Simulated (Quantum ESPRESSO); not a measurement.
## Strain and the band edges of NaHO

What does a small strain do to the gap and valleys of NaHO? The cell was relaxed beforehand at this level; its volume lies 5.7 % under that of the starting entry.

Calculated with Quantum ESPRESSO 7.5; DFT PBEsol, scalar-relativistic, plane waves, GBRV ultrasoft pseudopotentials.

## Step 1: Set-up

Symmetry: R3m, No. 160, trigonal system. Conventional cell: a = 3.757 Å, b = 3.757 Å, c = 7.393 Å, α = 90.00°, β = 90.00°, γ = 120.00°. Na has 3 H at 2.23 Å and 6 O at 2.38 to 2.63 Å nearest. H has 1 O at 0.98 Å and 3 Na at 2.23 Å nearest. Nearest to O lie 4 H at 0.98 to 2.63 Å and 6 Na at 2.38 to 2.63 Å. Farther neighbours and most contacts between anions are not listed.

## Step 2: Ground state

The self-consistent density of the unstrained cell, on which its band runs build.

scf.in reads:

```
&CONTROL
  calculation = 'scf'
  prefix      = 'x'
  outdir      = './tmp'
  pseudo_dir  = './pseudo'
  tprnfor     = .true.
  tstress     = .true.
/
&SYSTEM
  ibrav       = 0
  nat         = 3
  ntyp        = 3
  ecutwfc     = 45.0
  ecutrho     = 270.0
  occupations = 'fixed'
  nbnd        = 10
/
&ELECTRONS
  conv_thr         = 1.0d-12
  mixing_beta      = 0.7
  electron_maxstep = 100
/
ATOMIC_SPECIES
 Na     22.9898  Na.upf
 H       1.0080  H.upf
 O      15.9990  O.upf
CELL_PARAMETERS angstrom
     1.878585721    1.084601972    2.464247079
    -1.878585721    1.084601972    2.464247079
     0.000000000   -2.169203944    2.464247079
ATOMIC_POSITIONS crystal
 Na     0.017085972   0.017085972   0.017085972
 H      0.614552942   0.614552942   0.614552942
 O      0.481566086   0.481566086   0.481566086
K_POINTS automatic
 9 9 9 0 0 0
```

Started as:

```bash
> OMP_NUM_THREADS=1 mpirun -n 4 pw.x -nk 4 -in scf.in > scf.out
```

Log:

```text
Program PWSCF v.7.5

     This program is part of the open-source Quantum ESPRESSO suite
     for quantum simulation of materials; please cite
         "P. Giannozzi et al., J. Phys.:Condens. Matter 21 395502 (2009);
         "P. Giannozzi et al., J. Phys.:Condens. Matter 29 465901 (2017);
         "P. Giannozzi et al., J. Chem. Phys. 152 154105 (2020);
     in publications or presentations arising from this work. More details at

     Message from routine setup:
[...]
SCF correction compared to forces is large: reduce conv_thr to get better values

     Computing stress (Cartesian axis) and pressure

          total   stress  (Ry/bohr**3)                   (kbar)     P=        0.38
   0.00000253   0.00000000   0.00000000            0.37        0.00        0.00
  -0.00000000   0.00000253  -0.00000000           -0.00        0.37       -0.00
   0.00000000   0.00000000   0.00000267            0.00        0.00        0.39

     Writing all to output data dir ./tmp/x.save/ :
     XML data file, charge density, pseudopotentials, collected wavefunctions

   JOB DONE.
[key lines of the parts left out:]
!    total energy              =    -128.67860472 Ry
convergence has been achieved in  11 iterations
```

It took 3.2 s on 4 MPI ranks of AMD EPYC 9R45 (Zen 5), shared host; peak memory 0.09 GiB.

This step gave:

- free energy: -1750.7616 eV
- energy per atom: -583.5872 eV
- volume per atom: 10.04 Å³
- pressure: 0.03767 GPa
- gap on the ground-state mesh: 3.357 eV

At this level the gap is 3.36 eV on the k-mesh of the self-consistent run, which can miss the band edges.

## Step 3: Effective masses

Central differences along 13 directions give the curvature at each extremum. Two step lengths are used, which the caption names.

bands.in reads:

```
&CONTROL
  verbosity = 'high'
  calculation = 'bands'
  prefix      = 'x'
  outdir      = './tmp'
  pseudo_dir  = './pseudo'
/
&SYSTEM
  nbnd = 17
  ibrav       = 0
  nat         = 3
  ntyp        = 3
  ecutwfc     = 45.0
  ecutrho     = 270.0
  occupations = 'fixed'
/
&ELECTRONS
  diago_full_acc = .true.
  diago_thr_init = 1.0d-9
  conv_thr         = 1.0d-12
  mixing_beta      = 0.7
  electron_maxstep = 100
/
ATOMIC_SPECIES
 Na     22.9898  Na.upf
 H       1.0080  H.upf
 O      15.9990  O.upf
CELL_PARAMETERS angstrom
     1.878585721    1.084601972    2.464247079
    -1.878585721    1.084601972    2.464247079
     0.000000000   -2.169203944    2.464247079
ATOMIC_POSITIONS crystal
 Na     0.017085972   0.017085972   0.017085972
 H      0.614552942   0.614552942   0.614552942
 O      0.481566086   0.481566086   0.481566086
K_POINTS crystal
 106
   0.000000000  0.000000000  0.000000000 1
   0.002391890 -0.002391890  0.000000000 1
   0.001380958  0.001380958 -0.002761916 1
   0.003137577  0.003137577  0.003137577 1
   0.002667806 -0.000714837 -0.001952970 1
   0.000714837 -0.002667806  0.001952970 1
   0.003909923  0.000527280  0.002218602 1
  -0.000527280 -0.003909923 -0.002218602 1
      [... 98 more points cut here ...]
```

Started as:

```bash
> OMP_NUM_THREADS=1 mpirun -n 4 pw.x -nk 4 -in bands.in > bands.out
```

Log:

```text
[banner, memory and clock lines left out]
Program PWSCF v.7.5

     Atomic positions and unit cell read from directory:
     ./tmp/x.save/

     Message from routine setup:
     using ibrav=0 with symmetry is DISCOURAGED, use correct ibrav instead

     G-vector sticks info

     bravais-lattice index     =            0
     lattice parameter (alat)  =       6.2039  a.u.
     unit-cell volume          =     203.2982 (a.u.)^3
     number of atoms/cell      =            3
     number of atomic types    =            3
     number of electrons       =        16.00
[...]
k = 0.0042-0.0000 0.0000 (  1047 PWs)   bands (ev):

   -46.9025 -18.9725 -18.9725 -18.9560 -15.1820  -1.3261   1.9086   1.9090
[...]
23.0178

          k = 0.0000 0.0042-0.0000 (  1047 PWs)   bands (ev):

[...]
23.0178

          k =-0.0000 0.0000 0.0042 (  1047 PWs)   bands (ev):

[...]
23.0185

     [... levels at further points cut ...]
          k = 0.0091-0.0091-0.0091 (  1049 PWs)   bands (ev):

   -46.9025 -18.9728 -18.9725 -18.9561 -15.1812  -1.3280   1.9042   1.9088
     5.2741  15.0329  15.0685  15.4932  19.5388  20.5727  20.6011  23.0179
    23.0325

     XML data file, pseudopotentials, collected wavefunctions
```

Wall time 2.5 s (4 MPI ranks); peak memory 0.09 GiB; 9 s of CPU time.

Numbers from this step:

```yaml
gap: 3.357 eV
least_direct_gap_at_the_extrema: 3.357 eV
```

Principal masses from central differences at 0.008 and 0.03 1/Å; none where several bands meet, where no mass tensor could be fitted or where the gap at the point is too small for a parabola; 0.04 and 0.08 1/Å away from Γ, extrapolated to zero step, since the plane-wave count jumps with k. Band extrema:

```
      band  point  k1  k2  k3  valleys in the zone  degeneracy  E - E_VBM (eV)  direct gap there (eV)  m1 (m_e)  m2 (m_e)  m3 (m_e)  DOS mass of one valley (m_e)  conductivity mass (m_e)  non-parabolicity (1/eV)
conduction      Γ   0   0   0                    1           1           3.357                  3.357     0.407     0.407     0.476                         0.429                    0.428                        -
   valence      Γ   0   0   0                    1           2               0                  3.357         -         -         -                             -                        -                        -
```

The refined gap is 3.357 eV, within a few meV of the value on the ground-state mesh.

## Step 4: Ground state of the strained cell: uniform, +1 %

Uniform scaling of the cell gives the volume potentials and the stiffness against it.

The cell differs from the one that the last finished run ended in (a 3.283 → 3.316 Å, b 3.283 → 3.316 Å, c 3.283 → 3.316 Å).

relax.in reads:

```
&CONTROL
  calculation   = 'relax'
  prefix        = 'x'
  outdir        = './tmp'
  pseudo_dir    = './pseudo'
  tprnfor       = .true.
  tstress       = .true.
  forc_conv_thr = 1.5d-04
  etot_conv_thr = 1.0d-06
  nstep         = 40
/
&SYSTEM
  ibrav       = 0
  nat         = 3
  ntyp        = 3
  ecutwfc     = 45.0
  ecutrho     = 270.0
  occupations = 'fixed'
  nbnd        = 10
/
&ELECTRONS
  conv_thr         = 1.0d-10
  mixing_beta      = 0.7
  electron_maxstep = 100
/
&IONS
/
ATOMIC_SPECIES
 Na     22.9898  Na.upf
 H       1.0080  H.upf
 O      15.9990  O.upf
CELL_PARAMETERS angstrom
     1.897371578    1.095447992    2.488889550
    -1.897371578    1.095447992    2.488889550
     0.000000000   -2.190895983    2.488889550
ATOMIC_POSITIONS crystal
 Na     0.017085972   0.017085972   0.017085972
 H      0.614552942   0.614552942   0.614552942
 O      0.481566086   0.481566086   0.481566086
K_POINTS automatic
 6 6 6 0 0 0
```

Started as:

```bash
> OMP_NUM_THREADS=1 mpirun -n 4 pw.x -nk 4 -in relax.in > relax.out
```

Log:

```text
[banner, memory and clock lines left out]
Program PWSCF v.7.5

     Message from routine setup:
     using ibrav=0 with symmetry is DISCOURAGED, use correct ibrav instead

     G-vector sticks info

     bravais-lattice index     =            0
     lattice parameter (alat)  =       6.2660  a.u.
     unit-cell volume          =     209.4583 (a.u.)^3
     number of atoms/cell      =            3
     number of atomic types    =            3
     number of electrons       =        16.00
[...]
bfgs converged in  14 scf cycles and  13 bfgs steps
     (criteria: energy <  1.0E-06 Ry, force <  1.5E-04 Ry/Bohr)

     End of BFGS Geometry Optimization

     Final energy             =    -128.6784633310 Ry

     File ./tmp/x.bfgs deleted, as requested
Begin final coordinates

ATOMIC_POSITIONS (crystal)
[...]
H                0.6117627933        0.6117627933        0.6117627933
O                0.4800686323        0.4800686323        0.4800686323
End final coordinates

     XML data file, charge density, pseudopotentials, collected wavefunctions
[key lines of the parts left out:]
!    total energy              =    -128.67846333 Ry
convergence has been achieved in   5 iterations
```

Elapsed: 10 s, on 4 MPI ranks; peak memory 0.13 GiB.

The steps of the relaxation:

```
step  energy less that of the first step (eV)  largest force (eV/Å)
   1                                   0.0000                0.4504
   2                                  -0.0002                0.4555
   3                                  -0.0021                0.0284
   4                                  -0.0021                0.0280
   5                                  -0.0021                0.0274
   6                                  -0.0022                0.0266
   7                                  -0.0022                0.0253
   8                                  -0.0023                0.0274
   9                                  -0.0024                0.0278
  10                                  -0.0026                0.0258
  11                                  -0.0027                0.0196
  12                                  -0.0028                0.0070
  13                                  -0.0028                0.0041
  14                                  -0.0028                0.0001
```

The atoms that moved most (Å):

```
atom     dx     dy      dz  length
 Na1  0.000  0.000   0.032   0.032
  H2  0.000  0.000  -0.021   0.021
  O3  0.000  0.000  -0.011   0.011
```

The relaxed structure:

```xyz
3
Lattice="1.8974 1.0954 2.4889 -1.8974 1.0954 2.4889 0.0000 -2.1909 2.4889" Properties=species:S:1:pos:R:3 pbc="T T T"
Na    0.0000    0.0000    0.1596
H     0.0000    0.0000    4.5678
O     0.0000    0.0000    3.5845
```

A gap read on the k-mesh alone can miss the band edges.

The relaxation ends 0.9 meV an atom lower, with a largest force of 6.7e-5 eV/Å.

## Step 5: Strained cell: uniform, +1 %

The levels at the band extrema in this cell.

bands.in reads:

```
&CONTROL
  verbosity = 'high'
  calculation   = 'bands'
  prefix        = 'x'
  outdir        = './tmp'
  pseudo_dir    = './pseudo'
/
&SYSTEM
  nbnd = 15
  ibrav       = 0
  nat         = 3
  ntyp        = 3
  ecutwfc     = 45.0
  ecutrho     = 270.0
  occupations = 'fixed'
/
&ELECTRONS
  diago_full_acc = .true.
  diago_thr_init = 1.0d-9
  conv_thr         = 1.0d-10
  mixing_beta      = 0.7
  electron_maxstep = 100
/
ATOMIC_SPECIES
 Na     22.9898  Na.upf
 H       1.0080  H.upf
 O      15.9990  O.upf
CELL_PARAMETERS angstrom
     1.897371578    1.095447992    2.488889550
    -1.897371578    1.095447992    2.488889550
     0.000000000   -2.190895983    2.488889550
ATOMIC_POSITIONS crystal
 Na     0.021373574   0.021373574   0.021373574
 H      0.611762793   0.611762793   0.611762793
 O      0.480068632   0.480068632   0.480068632
K_POINTS crystal
 2
   0.000000000  0.000000000  0.000000000 1
   0.000000000  0.000000000  0.000000000 1
```

Started as:

```bash
> OMP_NUM_THREADS=1 mpirun -n 4 pw.x -nk 4 -in bands.in > bands.out
```

Log:

```text
[banner, memory and clock lines left out]
Program PWSCF v.7.5

     Atomic positions and unit cell read from directory:
     ./tmp/x.save/

     Message from routine setup:
     using ibrav=0 with symmetry is DISCOURAGED, use correct ibrav instead

     Message from routine divide_et_impera:
     suboptimal parallelization: some nodes have no k-points

     G-vector sticks info

     bravais-lattice index     =            0
     lattice parameter (alat)  =       6.2660  a.u.
     unit-cell volume          =     209.4583 (a.u.)^3
     number of atoms/cell      =            3
[...]
Band Structure Calculation
     Davidson diagonalization with overlap

     Computing kpt #:     1  of     1 on this pool

     ethr =  1.00E-09,  avg # of iterations = 20.0

     End of band structure calculation

          k = 0.0000 0.0000 0.0000 (  1085 PWs)   bands (ev):

   -47.1593 -19.2278 -19.2278 -19.2202 -15.3251  -1.5447   1.6987   1.6987
     4.9551  14.7599  14.7599  15.1376  19.0861  20.0181  20.0181

          k = 0.0000 0.0000 0.0000 (  1085 PWs)   bands (ev):

   -47.1593 -19.2278 -19.2278 -19.2202 -15.3251  -1.5447   1.6987   1.6987
     4.9551  14.7599  14.7599  15.1376  19.0861  20.0181  20.0181

     XML data file, pseudopotentials, collected wavefunctions
```

Elapsed: 1.4 s, on 4 MPI ranks; peak memory 0.13 GiB; 4.3 s of CPU time.

From the highest filled level of the list; bands 1 to 8 are filled. Levels at the listed points:

```
k1  k2  k3  band 6 (eV)  band 7 (eV)  band 8 (eV)  band 9 (eV)  band 10 (eV)  band 11 (eV)
 0   0   0       -3.243            0            0        3.256         13.06         13.06
 0   0   0       -3.243            0            0        3.256         13.06         13.06
```

## Step 6: Ground state of the strained cell: uniform, -1 %

The opposite sign, so that central differences cancel the even orders.

The cell differs from the one that the last finished run ended in (a 3.316 → 3.250 Å, b 3.316 → 3.250 Å, c 3.316 → 3.250 Å).

relax.in: that of step 4 with these lines changed.

```diff
@@ -32,5 +32,5 @@
 CELL_PARAMETERS angstrom
-     1.897371578    1.095447992    2.488889550
-    -1.897371578    1.095447992    2.488889550
-     0.000000000   -2.190895983    2.488889550
+     1.859799864    1.073755952    2.439604608
+    -1.859799864    1.073755952    2.439604608
+     0.000000000   -2.147511904    2.439604608
 ATOMIC_POSITIONS crystal
```

Started as:

```bash
> OMP_NUM_THREADS=1 mpirun -n 4 pw.x -nk 4 -in relax.in > relax.out
```

Log:

```text
[banner, memory and clock lines left out]
Program PWSCF v.7.5

     Message from routine setup:
     using ibrav=0 with symmetry is DISCOURAGED, use correct ibrav instead

     G-vector sticks info

     bravais-lattice index     =            0
     lattice parameter (alat)  =       6.1419  a.u.
     unit-cell volume          =     197.2600 (a.u.)^3
     number of atoms/cell      =            3
     number of atomic types    =            3
     number of electrons       =        16.00
[...]
bfgs converged in  12 scf cycles and  10 bfgs steps
     (criteria: energy <  1.0E-06 Ry, force <  1.5E-04 Ry/Bohr)

     End of BFGS Geometry Optimization

     Final energy             =    -128.6783223957 Ry

     File ./tmp/x.bfgs deleted, as requested
Begin final coordinates

ATOMIC_POSITIONS (crystal)
[...]
H                0.6169966979        0.6169966979        0.6169966979
O                0.4826948634        0.4826948634        0.4826948634
End final coordinates

     XML data file, charge density, pseudopotentials, collected wavefunctions
[key lines of the parts left out:]
!    total energy              =    -128.67832240 Ry
convergence has been achieved in   6 iterations
```

It took 8.2 s on 4 MPI ranks; peak memory 0.13 GiB; 32 s of CPU time.

The steps of the relaxation:

```
step  energy less that of the first step (eV)  largest force (eV/Å)
   1                                   0.0000                0.4843
   2                                   0.0003                0.4961
   3                                  -0.0022                0.0336
   4                                  -0.0022                0.0327
   5                                  -0.0022                0.0317
   6                                  -0.0023                0.0302
   7                                  -0.0024                0.0280
   8                                  -0.0025                0.0247
   9                                  -0.0026                0.0198
  10                                  -0.0027                0.0123
  11                                  -0.0028                0.0010
  12                                  -0.0028                0.0001
```

The atoms that moved most (Å):

```
atom     dx     dy      dz  length
 Na1  0.000  0.000  -0.026   0.026
  H2  0.000  0.000   0.018   0.018
  O3  0.000  0.000   0.008   0.008
```

The relaxed structure:

```cif
data_structure
_symmetry_space_group_name_H-M 'P 1'
_symmetry_Int_Tables_number 1
_cell_length_a 3.2502
_cell_length_b 3.2502
_cell_length_c 3.2502
_cell_angle_alpha 69.810
_cell_angle_beta 69.810
_cell_angle_gamma 69.810
_cell_volume 29.23
loop_
_atom_site_label
_atom_site_type_symbol
_atom_site_fract_x
_atom_site_fract_y
_atom_site_fract_z
_atom_site_occupancy
Na1 Na 0.01351 0.01351 0.01351 1
H2 H 0.61700 0.61700 0.61700 1
O3 O 0.48269 0.48269 0.48269 1
```

The relaxation ends 0.9 meV an atom lower, with a largest force of 1.1e-4 eV/Å.

## Step 7: Strained cell: uniform, -1 %

bands.in: that of step 5 with these lines changed.

```diff
@@ -28,9 +28,9 @@
 CELL_PARAMETERS angstrom
-     1.897371578    1.095447992    2.488889550
-    -1.897371578    1.095447992    2.488889550
-     0.000000000   -2.190895983    2.488889550
+     1.859799864    1.073755952    2.439604608
+    -1.859799864    1.073755952    2.439604608
+     0.000000000   -2.147511904    2.439604608
 ATOMIC_POSITIONS crystal
- Na     0.021373574   0.021373574   0.021373574
- H      0.611762793   0.611762793   0.611762793
- O      0.480068632   0.480068632   0.480068632
+ Na     0.013513439   0.013513439   0.013513439
+ H      0.616996698   0.616996698   0.616996698
+ O      0.482694863   0.482694863   0.482694863
 K_POINTS crystal
```

Started as:

```bash
> OMP_NUM_THREADS=1 mpirun -n 4 pw.x -nk 4 -in bands.in > bands.out
```

Log:

```text
[banner, memory and clock lines left out]
Program PWSCF v.7.5

     Atomic positions and unit cell read from directory:
     ./tmp/x.save/

     Message from routine setup:
     using ibrav=0 with symmetry is DISCOURAGED, use correct ibrav instead

     Message from routine divide_et_impera:
     suboptimal parallelization: some nodes have no k-points

     G-vector sticks info

     bravais-lattice index     =            0
     lattice parameter (alat)  =       6.1419  a.u.
     unit-cell volume          =     197.2600 (a.u.)^3
     number of atoms/cell      =            3
[...]
Band Structure Calculation
     Davidson diagonalization with overlap

     Computing kpt #:     1  of     1 on this pool

     ethr =  1.00E-09,  avg # of iterations = 19.0

     End of band structure calculation

          k = 0.0000 0.0000 0.0000 (  1011 PWs)   bands (ev):

   -46.6334 -18.7045 -18.7045 -18.6800 -15.0318  -1.0955   2.1292   2.1292
     5.5937  15.3874  15.3874  15.8248  19.9966  21.1629  21.1629

          k = 0.0000 0.0000 0.0000 (  1011 PWs)   bands (ev):

   -46.6334 -18.7045 -18.7045 -18.6800 -15.0318  -1.0955   2.1292   2.1292
     5.5937  15.3874  15.3874  15.8248  19.9966  21.1629  21.1629

     XML data file, pseudopotentials, collected wavefunctions
```

Elapsed: 1.4 s, on 4 MPI ranks; peak memory 0.13 GiB.

From the highest filled level of the list; bands 1 to 8 are filled. Levels at the listed points:

```
k1  k2  k3  band 6 (eV)  band 7 (eV)  band 8 (eV)  band 9 (eV)  band 10 (eV)  band 11 (eV)
 0   0   0       -3.225            0            0        3.465         13.26         13.26
 0   0   0       -3.225            0            0        3.465         13.26         13.26
```

(Continued in part 2 of 3.)

[Launcher and loader lines and one remark on files are left out of these logs.]

[Logs are printed without paths, hosts, clocks, repeated set-up lines and the standing remarks that a program may print on its own settings, such as how far it seeks lower states.]

[Hosts, paths, dates, database ids (printed as entryN), source tags and the programs' standing remarks are cut or masked in the printed files.]
